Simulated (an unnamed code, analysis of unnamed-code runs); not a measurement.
# Zero-phonon line, Huang–Rhys factor and sharp-line share of the H3 centre in diamond

## What I want to check

The H3 centre is a vacancy between two nitrogen atoms in diamond. Its sharp line identifies it in irradiated and annealed stones, and anyone using it as an emitter needs to know how much light that line keeps. I have vertical transition energies and two relaxed structures from a supercell calculation. From these I want the position of the line, the coupling to the lattice and the sharp line's share of the emission, as a check on the calculation.

## Two displaced parabolas

I replace all atomic motion by one mass-weighted coordinate $Q$, along the straight path between the two relaxed structures:

$$E_g=\tfrac12\omega^2Q^2,\qquad E_e=E_0+\tfrac12\omega^2(Q-\Delta Q)^2 .$$

Equal curvature is the main assumption. It also makes the zero-point energies equal, so $E_0$ is the zero-phonon energy. The electron jumps before the nuclei move, so the transitions are vertical:

$$E_{\rm abs}=E_0+\lambda,\qquad E_{\rm em}=E_0-\lambda,\qquad \lambda=\tfrac12\omega^2\Delta Q^2=S\hbar\omega .$$

Eliminating $\omega$ gives a form I shall need for sensitivities:

$$S=\frac{\Delta Q}{\hbar}\sqrt{\frac{\lambda}{2}} .$$

From the lowest vibrational level, the overlaps with a displaced oscillator give the weights $e^{-S}S^n/n!$, and $n=0$ is the sharp line.

At temperature $T$ the mean numbers of quanta emitted and absorbed are $S(\bar n+1)$ and $S\bar n$, with $\bar n$ the thermal occupation. The chance that neither happens is

$$W(T)=e^{-S(2\bar n+1)}=\exp\!\left[-S\coth\frac{\hbar\omega}{2k_BT}\right].$$

This needs a band of modes around $\hbar\omega$. With a single exact frequency, absorbing one quantum and emitting another would return the light to the line; in a band such pairs spread into the background.

| quantity | symbol | value | unit | origin |
| --- | --- | --- | --- | --- |
| vertical absorption energy (ΔSCF at the ground-state structure) | $E_{\rm abs}$ | 1.648 | eV | computed [1] |
| vertical emission energy (ΔSCF at the excited-state structure) | $E_{\rm em}$ | 1.292 | eV | computed [1] |
| sum of m∣ΔR∣² over the other 121 atoms | $Q_2^2$ | 0.1082 | u Å² | computed [2] |
| temperature | $T$ | 200 | K | chosen condition |

[1] Computed: unnamed-code runs, post-processed, defect supercell, plane-wave PAW DFT, PBE.

[2] Computed: unnamed code, plane-wave PAW DFT, PBE; Delta-SCF with one electron moved between two levels, relaxation of all atoms.

Constants: $e$ = 1.6022×10⁻¹⁹ C; $\hbar$ = 1.0546×10⁻³⁴ J s; $u$ = 1.6605×10⁻²⁷ kg; $k_B$ = 8.6173×10⁻⁵ eV/K; $hc$ = 1239.8 eV nm.

Starting structures of one or more of these runs came from the Crystallography Open Database.

## The energies

The two vertical energies in the table aren't bare ΔSCF differences. Each contains the same spin correction of about 0.57 eV, which I explain with the comparison below; without it they would be about 1.648 − 0.57 = 1.08 eV and 1.292 − 0.57 = 0.72 eV. The mean of the corrected energies gives the line:

$$E_0=\frac{1.648+1.292}{2}\ \text{eV}=1.470\ \text{eV},\qquad \lambda_0=\frac{hc}{E_0}=\frac{1239.8\ \text{eV nm}}{1.470\ \text{eV}}=843.4\ \text{nm}.$$

Half their difference gives the relaxation energy, in which the constant correction cancels:

$$\lambda=\frac{1.648-1.292}{2}\ \text{eV}=0.178\ \text{eV}.$$

## The shift of the atoms

Atoms that move most between the two relaxed structures (computed: unnamed code, plane-wave PAW DFT, PBE; Delta-SCF with one electron moved between two levels, relaxation of all atoms):

| atom | m (u) | ∣ΔR∣ (Å) | m∣ΔR∣² (u Å²) |
| --- | --- | --- | --- |
| C | 12.0 | 0.0870 | 0.0909 |
| C | 12.0 | 0.0869 | 0.0907 |
| C | 12.0 | 0.0540 | 0.0350 |
| C | 12.0 | 0.0538 | 0.0347 |
| N | 14.0 | 0.0245 | 0.00840 |
| N | 14.0 | 0.0245 | 0.00838 |

Adding the last column gives $Q_1^2=0.2681$ u Å². The other 121 atoms add $Q_2^2=0.1082$ u Å², more than a quarter of the total, so I can't leave them out:

$$\Delta Q=\sqrt{0.2681+0.1082}\ \text{u}^{1/2}\,\text{Å}=0.613\ \text{u}^{1/2}\,\text{Å}.$$

## Mode energy, coupling and sharp line

From $\hbar\omega=\hbar\sqrt{2\lambda}/\Delta Q$, with $1\ \text{Å}^2=10^{-20}\ \text{m}^2$ and $e$ converting joules to electron volts,

$$\hbar\omega=\frac{1}{0.613}\sqrt{\frac{2\times0.178\times(1.0546\times10^{-34})^2}{1.6605\times10^{-27}\times10^{-20}\times1.6022\times10^{-19}}}\ \text{eV}$$

$$=\frac{1}{0.613}\sqrt{\frac{3.959\times10^{-69}}{2.660\times10^{-66}}}\ \text{eV}=0.0629\ \text{eV}=62.9\ \text{meV}.$$

The Huang–Rhys factor and the low-temperature weight follow:

$$S=\frac{0.178}{0.0629}=2.83,\qquad W_0=e^{-2.83}=0.0590 .$$

At 200 K, $2k_BT=0.03447$ eV, and

$$W(200\ \text{K})=\exp\!\left[-2.83\,\coth\frac{0.0629}{0.03447}\right]=0.0507 .$$

Cooling below 200 K therefore gains little: the effective mode is already nearly frozen.

| quantity | this estimate | held against | unit | estimate less reference |
| --- | --- | --- | --- | --- |
| mean of the vertical energies against the difference of the two relaxed total energies | 1.470 | 1.435 (a) | eV | +0.035 (+2.4 %) |
| relaxation energy against the excited state's own (absorption less zero-phonon line) | 0.178 | 0.213 (a) | eV | −0.0350 (−16.4 %) |
| zero-phonon line against the measured line | 1.470 | 2.46 (b) | eV | −0.990 (−40 %) |

(a) Full calculation, as in [1].

(b) Measured: "NV- - N+ pair centre in 1b diamond" (2018, arXiv:1807.08889); optical spectroscopy, quoted from literature; H3 (neutral nitrogen pair plus vacancy) zero-phonon line.

## What the comparison says

The spin correction, present in the reference of 1.435 eV and in both vertical energies, needs a word of explanation. The single determinant used for the excited state mixes singlet and triplet, and a triplet run serves to remove the triplet part. The relaxed total energies as they stand differ by only about 0.87 eV; this spin correction adds about 0.57 eV. The table's "difference of the two relaxed total energies" is meant with the correction included. The only triplet run is at the ground-state structure, and I carry its correction unchanged to the excited-state structure. The excited state itself was relaxed as the mixed determinant. Its relaxation energy of 0.213 eV and the shift $\Delta Q$ therefore belong to that determinant. If the singlet–triplet splitting changes along the path, the pure singlet has a different relaxation energy and probably a different minimum; I have calculated neither.

The first two rows are one test. Since $E_0+\lambda$ is the absorption energy by construction, an error in one must appear in the other with opposite sign. The spin correction is equal in all three energies, so this test says nothing about it. The ground state's own relaxation energy is $1.435-1.292\approx0.14$ eV, against 0.213 eV for the mixed determinant. Within the harmonic picture, the determinant's curve is the stiffer by a factor of about 1.5; the ratio for the pure singlet remains open.

Emission ends on the ground-state curve, so the smaller energy is the proper one for the emitted light, provided the emission starts from the mixed determinant's minimum. It lies a fifth below my $\lambda$. As $S\propto\sqrt\lambda$ at fixed $\Delta Q$, $S$ falls by about a tenth and the sharp-line weight rises from 6 % to about 8 %.

The measured line is another matter. The reference, 2.46 eV, is a literature value quoted in a 2018 paper on NV⁻–N⁺ pairs (arXiv:1807.08889). My estimate is 0.99 eV too low, in the near infrared instead of the green. The parabolas aren't to blame: the spin-corrected difference between the relaxed states, 1.435 eV, is lower still. The fault lies in the electronic energies or in the state they describe.

PBE commonly puts transitions within a defect too low by a few tenths of an electron volt, which has the right sign but is probably too small. A second candidate is the single determinant. In the simplest picture, the electron moves from the bonding to the antibonding combination of two weakly coupled carbon dangling bonds. The full calculation shows that nitrogen takes part too: in the single-determinant excited state, the nitrogen atoms and the two carbon atoms beside the vacancy carry net spin of opposite sign. Mixing in the doubly excited configuration would lower the true ground state and raise the transition energy. This argument gives the sign, not the size; spin purification of the excited singlet doesn't supply this mixing. It is also possible that the promoted electron occupies a different state from the one seen in the optical line. These numbers don't decide between the two; the symmetry of the two levels involved would be the first thing to inspect.

## The answer I keep

I don't accept 1.470 eV as a prediction of the H3 line. The coupling may be better, because an error common to both vertical energies cancels in $\lambda$, but only if the excited state is the right one and the pure singlet relaxes much as the mixed determinant does. The comparison holds neither $S$ nor the weight against a measurement.

For the mixed determinant the coupling is intermediate, with $S$ near 3. The small cell probably makes $\Delta Q$ too small; a tenth more, at fixed $\lambda$, would raise $S$ by a tenth and bring the weight from 6 % down to between 4 and 5 %. Spontaneous emission also carries the cube of the photon energy. The mean photon lies $\lambda$ below the line, so this factor favours the line by roughly $3\lambda/E$, about a fifth at the measured energy. If the computed state is the one seen in the optical line, and its singlet relaxes like the mixed determinant, I would therefore expect some 5 to 10 % of the photons in the line at low temperature. That range makes no allowance for a difference between the two relaxations.

## Where the formula holds

- **Temperature:** The weight is nearly constant while $k_BT$ is well below $\hbar\omega/2$, which corresponds to roughly 400 K. Far above that, $\coth x\to1/x$ and the weight falls as $\exp(-2Sk_BT/\hbar\omega)$. Changes of mode frequency between the states then also broaden and shift the line.
- **Coupling:** For $S\ll1$ the line dominates, with a weak one-phonon sideband. For $S\gg1$ it disappears into a broad, nearly Gaussian band. Strong anharmonicity requires the actual energy curves.
- **Electronic states:** The centre's twofold symmetry allows no symmetry-required orbital degeneracy, so an ordinary Jahn–Teller effect is excluded. Vibrational mixing with a nearby state is not, and would require coupled energy surfaces. A coupling for the pure singlet would require its own relaxation, with the triplet's energy and forces taken at each structure.
- **Cell size:** One effective mode suffices for an estimate. A converged weight or a sideband shape needs larger cells and the full phonon spectrum.
- **Doping:** The result is for isolated centres. At high defect density, strain broadens the line, and energy transfer or charge exchange can quench the emission.

Measured cost of this study's runs, whether or not they are used above (unnamed code, cutoff 420 eV), all on 2 threads of Arm Neoverse N1, shared host:

| run | level | formula | atoms | k-mesh | runs | wall time |
| --- | --- | --- | --- | --- | --- | --- |
| cell relaxation | PBE | C | 2 | 13×13×13 | 1 | 5.5 s |
| relaxation of atoms | PBE, spin-polarised | C125N2 | 127 | 1×1×1 | 1 | 5.1 min |
| SCF, from a saved state | PBE, spin-polarised | C125N2 | 127 | 1×1×1 | 4 | 32 to 84 s each |
| relaxation of atoms, from a saved state | PBE, spin-polarised | C125N2 | 127 | 1×1×1 | 1 | 5.5 min |

Each time is that of one step. Some steps read the files of earlier runs, which need not all be listed here.
